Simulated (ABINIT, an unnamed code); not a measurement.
**Mg2Ge (Fm-3m): G0W0 with ABINIT, start to end**

Wanted: ground state, empty states, screening and self-energy for Mg2Ge (Fm-3m).

Method: PBE and many-body steps on it, plane waves, in ABINIT 10.8.3.

The database entry behind the starting cell differs from later determinations by our own check (0.1 to 0.3 % short, probably kX units), so it need not match the best structure at ambient conditions.

## 1. The structure

Symmetry: Fm-3m, No. 225, cubic system. Conventional cell: a = 6.378 Å, b = 6.378 Å, c = 6.378 Å, α = 90.00°, β = 90.00°, γ = 90.00°. Nearest to Mg lie 4 Ge at 2.76 Å. Nearest to Ge lie 8 Mg at 2.76 Å. Farther neighbours are not listed.

The cell and positions come from the Crystallography Open Database and are kept as given unless a step says otherwise.

## 2. Ground state

This step: ABINIT 10.8.3; DFT, PBE, plane waves, norm-conserving pseudopotentials.

The ground-state density comes first.

Input file run.abi:

```
acell 3*1.0 Angstrom
rprim 
  0.000000000000 3.189000000000 3.189000000000
  3.189000000000 0.000000000000 3.189000000000
  3.189000000000 3.189000000000 -0.000000000000
ntypat 2
znucl 12 32
natom 3
typat 1 1 2
xred 
  0.250000000000 0.250000000000 0.250000000000
  0.750000000000 0.750000000000 0.750000000000
  0.000000000000 0.000000000000 0.000000000000
pp_dirpath "pseudos"
pseudos "Mg.upf, Ge.upf"
ecut 56
ngkpt 6 6 6
nshiftk 1
shiftk 0 0 0
kptopt 1
chksymbreak 0
nband 26
occopt 1
tolvrs 1e-10
nstep 60
prtwf 0
optforces 0
optstress 0
indata_prefix "in"
outdata_prefix "out"
tmpdata_prefix "tmp"
```

Launch:

```sh
$ OMP_NUM_THREADS=1 mpirun -n 8 abinit run.abi > log
```

Numbers of over 12 decimals in the logs are rounded to 6 here.

The log of the run:

```text
.Version 10.8.3 of ABINIT. v10.8.2 released Aug 2026.

 Symmetries : space group Fm -3 m (#225); Bravais cF (face-center cubic)
================================================================================
 Values of the parameters that define the memory need of the present run
     intxc =       0    ionmov =       0      iscf =       7    lmnmax =       6
     lnmax =       6     mgfft =      60  mpssoang =       3    mqgrid =    3001
     natom =       3  nloc_mem =       1    nspden =       1   nspinor =       1
    nsppol =       1      nsym =      48    n1xccc =    2501    ntypat =       2
    occopt =       1   xclevel =       2
-    mband =          26        mffmem =           1         mkmem =           2
       mpw =        8800          nfft =      216000          nkpt =          16
================================================================================
  Rough estimation (10% accuracy) of disk space for files :
================================================================================

--------------------------------------------------------------------------------
------------- Echo of variables that govern the present computation ------------
--------------------------------------------------------------------------------
 -outvars: echo values of preprocessed input variables --------
            acell      1.8897261259E+00  1.8897261259E+00  1.8897261259E+00 Bohr

      chksymbreak           0
             ecut      5.60000000E+01 Hartree
-          fftalg         312

              ixc     -101130
              kpt      0.00000000E+00  0.00000000E+00  0.00000000E+00
                       1.66666667E-01  0.00000000E+00  0.00000000E+00
                       3.33333333E-01  0.00000000E+00  0.00000000E+00
                       5.00000000E-01  0.00000000E+00  0.00000000E+00
                       1.66666667E-01  1.66666667E-01  0.00000000E+00
                       3.33333333E-01  1.66666667E-01  0.00000000E+00
                       5.00000000E-01  1.66666667E-01  0.00000000E+00
                      -3.33333333E-01  1.66666667E-01  0.00000000E+00
                      -1.66666667E-01  1.66666667E-01  0.00000000E+00
   [... 5 further rows ...]
                      -3.33333333E-01  3.33333333E-01  1.66666667E-01
                      -3.33333333E-01  5.00000000E-01  1.66666667E-01
         kptrlatt        6    0    0      0    6    0      0    0    6
          kptrlen      5.11351618E+01
P           mkmem           2
            natom           3
            nband          26
            ngfft          60      60      60
             nkpt          16
            nstep          60
             nsym          48
           ntypat           2
              occ      2.000000  2.000000  2.000000  2.000000  2.000000  2.000000
                       2.000000  2.000000  2.000000  2.000000  2.000000  2.000000
                       2.000000  2.000000  2.000000  2.000000  2.000000  2.000000
                       2.000000  2.000000  2.000000  0.000000  0.000000  0.000000
                       0.000000  0.000000
        optforces           0
        optstress           0
            prtwf           0
            rprim      0.0000000000E+00  3.1890000000E+00  3.1890000000E+00
[...]
spgroup         225

           tolvrs      1.00000000E-10

             xred      2.5000000000E-01  2.5000000000E-01  2.5000000000E-01
[...]
znucl       12.00000   32.00000

================================================================================

 chkinp: Checking input parameters for consistency.

================================================================================
== DATASET  1 ==================================================================
-   mpi_nproc: 8, omp_nthreads: 1 (-1 if OMP is not activated)

--- !DatasetInfo
iteration_state: {dtset: 1, }
dimensions: {natom: 3, nkpt: 16, mband: 26, nsppol: 1, nspinor: 1, nspden: 1, mpw: 8800, }
cutoff_energies: {ecut:  56.0, pawecutdg:  -1.0, }
electrons: {nelect:   4.20000000E+01, charge:   0.00000000E+00, occopt:   1.00000000E+00, tsmear:   1.00000000E-02, }

 Real(R)+Recip(G) space primitive vectors, cartesian coordinates (Bohr,Bohr^-1):
 R(1)=  0.0000000  6.0263366  6.0263366  G(1)= -0.0829691  0.0829691  0.0829691
 R(2)=  6.0263366  0.0000000  6.0263366  G(2)=  0.0829691 -0.0829691  0.0829691
 R(3)=  6.0263366  6.0263366  0.0000000  G(3)=  0.0829691  0.0829691 -0.0829691
 Unit cell volume ucvol=  4.3771372E+02 bohr^3
 Angles (23,13,12)=  6.00000000E+01  6.00000000E+01  6.00000000E+01 degrees

 getcut: wavevector=  0.0000  0.0000  0.0000  ngfft=  60  60  60
         ecut(hartree)=     56.000   => boxcut(ratio)=   2.08989

--- Pseudopotential description ------------------------------------------------
- Mg Generated using ONCVPSP code by D. R. Hamann
- 12.00000  10.00000  171031                  znucl, zion, pspdat
12 -101130 1 -1 1510                          pspcod,pspxc,lmax,lloc,mmax
     nproj     2     2     0
  pspatm : epsatm=    9.22893308
         --- l  ekb(1:nproj) -->
[...]
pspatm: atomic psp has been read  and splines computed

- Ge Generated using ONCVPSP code by D. R. Hamann
- 32.00000  22.00000  171031                  znucl, zion, pspdat
12 -101130 2 -1 1560                          pspcod,pspxc,lmax,lloc,mmax
     nproj     2     2     2
  pspatm : epsatm=   22.66992952
         --- l  ekb(1:nproj) -->
[...]
pspatm: atomic psp has been read  and splines computed

   1.72736742E+03                                ecore*ucvol(ha*bohr**3)
--------------------------------------------------------------------------------

_setup2: Arith. and geom. avg. npw (full set) are    8762.319    8762.309

================================================================================

--- !BeginCycle
iteration_state: {dtset: 1, }
solver: {iscf: 7, nstep: 60, nline: 4, wfoptalg: 0, }
tolerances: {tolvrs: 1.00E-10, }

     iter   Etot(hartree)      deltaE(h)  residm     vres2
 ETOT  1  -396.34604057274    -3.963E+02 1.095E+00 7.244E+02
 ETOT  2  -398.15824151621    -1.812E+00 6.790E-02 3.170E+03
 ETOT  3  -398.40252668550    -2.443E-01 2.405E-03 7.375E+02
 ETOT  4  -398.46453849185    -6.201E-02 2.542E-03 1.987E+01
 ETOT  5  -398.46673724359    -2.199E-03 1.639E-04 1.036E+00
 ETOT  6  -398.46681082965    -7.359E-05 5.542E-05 1.568E-03
 ETOT  7  -398.46681079152     3.813E-08 1.483E-05 1.677E-03
 ETOT  8  -398.46681091352    -1.220E-07 6.978E-05 1.583E-04
 ETOT  9  -398.46681092772    -1.420E-08 8.669E-06 1.421E-05
 ETOT 10  -398.46681092891    -1.187E-09 1.243E-04 6.470E-08
 ETOT 11  -398.46681092888     3.376E-11 1.203E-05 6.753E-10
 ETOT 12  -398.46681092887     1.762E-12 1.801E-04 3.408E-12

 At SCF step   12       vres2   =  3.41E-12 < tolvrs=  1.00E-10 =>converged.

--- !ResultsGS
iteration_state: {dtset: 1, }
comment   : Summary of ground state results
lattice_vectors:
- [  0.0000000,   6.0263366,   6.0263366, ]
- [  6.0263366,   0.0000000,   6.0263366, ]
- [  6.0263366,   6.0263366,  -0.0000000, ]
lattice_lengths: [   8.52253,    8.52253,    8.52253, ]
lattice_angles: [ 60.000,  60.000,  60.000, ] # degrees, (23, 13, 12)
lattice_volume:   4.3771372E+02
convergence: {deltae:  1.762E-12, res2:  3.408E-12, residm:  1.801E-04, diffor:  0.000E+00, }
etotal    :  -3.98466811E+02
entropy   :   0.00000000E+00
fermie    :   1.82424901E-01
cartesian_stress_tensor: null
pressure_GPa: null
xred      :
- [  2.5000E-01,   2.5000E-01,   2.5000E-01, Mg]
- [  7.5000E-01,   7.5000E-01,   7.5000E-01, Mg]
- [  0.0000E+00,   0.0000E+00,   0.0000E+00, Ge]
cartesian_forces: null
force_length_stats: {min: null, max: null, mean: null, }

 Integrated electronic density in atomic spheres:
 ------------------------------------------------
 Atom  Sphere_radius  Integrated_density
[...]
2        2.00000          8.29504452
    3        2.00000         19.57767698
================================================================================

 ----iterations are completed or convergence reached----

 Mean square residual over all n,k,spin=   43.580E-08; max=  18.006E-05
 reduced coordinates (array xred) for    3 atoms
       0.250000000000      0.250000000000      0.250000000000
       0.750000000000      0.750000000000      0.750000000000
       0.000000000000      0.000000000000      0.000000000000
 rms dE/dt=  0.0000E+00; max dE/dt=  0.0000E+00; dE/dt below (all hartree)
    1       0.000000000000      0.000000000000      0.000000000000
    2       0.000000000000      0.000000000000      0.000000000000
    3       0.000000000000      0.000000000000      0.000000000000

 cartesian coordinates (angstrom) at end:
    1      1.594500     1.594500     1.594500
    2      4.783500     4.783500     4.783500
    3      0.000000     0.000000     0.000000
 length scales=  1.889726125908  1.889726125908  1.889726125908 bohr
              =  1.000000000000  1.000000000000  1.000000000000 angstroms
 prteigrs : about to open file out_EIG
 Fermi (or HOMO) energy (hartree) =   0.18242   Average Vxc (hartree)=  -0.34152
 Eigenvalues (hartree) for nkpt=  16  k points:
 kpt#   1, nband= 26, wtk=  0.00463, kpt=  0.0000  0.0000  0.0000 (reduced coord)
  -5.80048   -3.85741   -3.85741   -3.85741   -2.61608   -2.61597   -1.39517   -1.39517
  -1.39517   -1.39467   -1.39467   -1.39467   -0.68688   -0.68688   -0.68688   -0.68622
  -0.68622   -0.17647    0.18242    0.18242    0.18242    0.22084    0.28571    0.28571
   0.28571    0.40768
 prteigrs : prtvol=0 or 1, do not print more k-points.

--- !EnergyTerms
iteration_state     : {dtset: 1, }
comment             : Components of total free energy in Hartree
kinetic             :  2.01821718366812E+02
hartree             :  1.73734337201377E+02
xc                  : -4.34315208201682E+01
Ewald energy        : -1.68414749635494E+02
psp_core            :  3.94634062563900E+00
local_psp           : -4.57915678571502E+02
non_local_psp       : -1.08207258095538E+02
total_energy        : -3.98466810928874E+02
total_energy_eV     : -1.08428342983899E+04
band_energy         : -6.85278606351401E+01

== END DATASET(S) ==============================================================
================================================================================

 -outvars: echo values of variables after computation  --------
           etotal     -3.9846681093E+02
            nband          26
             nkpt          16
          spgroup         225
 [... the other variables as echoed above ...]

 Calculation completed.
```

Run time: 24 s. Hardware: 8 MPI ranks of Arm Neoverse V1, shared host; peak memory 0.93 GiB.

Numbers from this step:

| Item | Value |
| --- | --- |
| total energy | -10842.8343 eV |
| gap | 0.1350 eV |
| k of the valence top | 0, 0, 0 |
| k of the conduction bottom | 0.5, 0.5, 0 |
| least direct gap | 1.045 eV |

The gap is indirect, with the least direct gap 0.91 eV higher.

(Part 1 of 3 ends here.)

[Paths, hosts, dates, memory and timing lines, banners, echoed tables and standing remarks are left out of the program output.]

[Logs are printed without paths, hosts, clocks, repeated set-up lines and the standing remarks that a program may print on its own settings, such as how far it seeks lower states.]

[Runs of the session that timed out or met a known fault of the program may be left out.]

[Hosts, paths, dates, database ids (printed as entryN), source tags and the programs' standing remarks are cut or masked in the printed files.]

[G0W0 gaps are taken among the corrected bands and points alone; a level outside them can change the order at an edge.]

[Where the unnamed code stands beside ABINIT at settings called matched, ABINIT's density can come from a denser mesh and the files from another edition; pairs whose starting gaps differed by over 0.03 eV were left out, so agreement reads better than it is.]
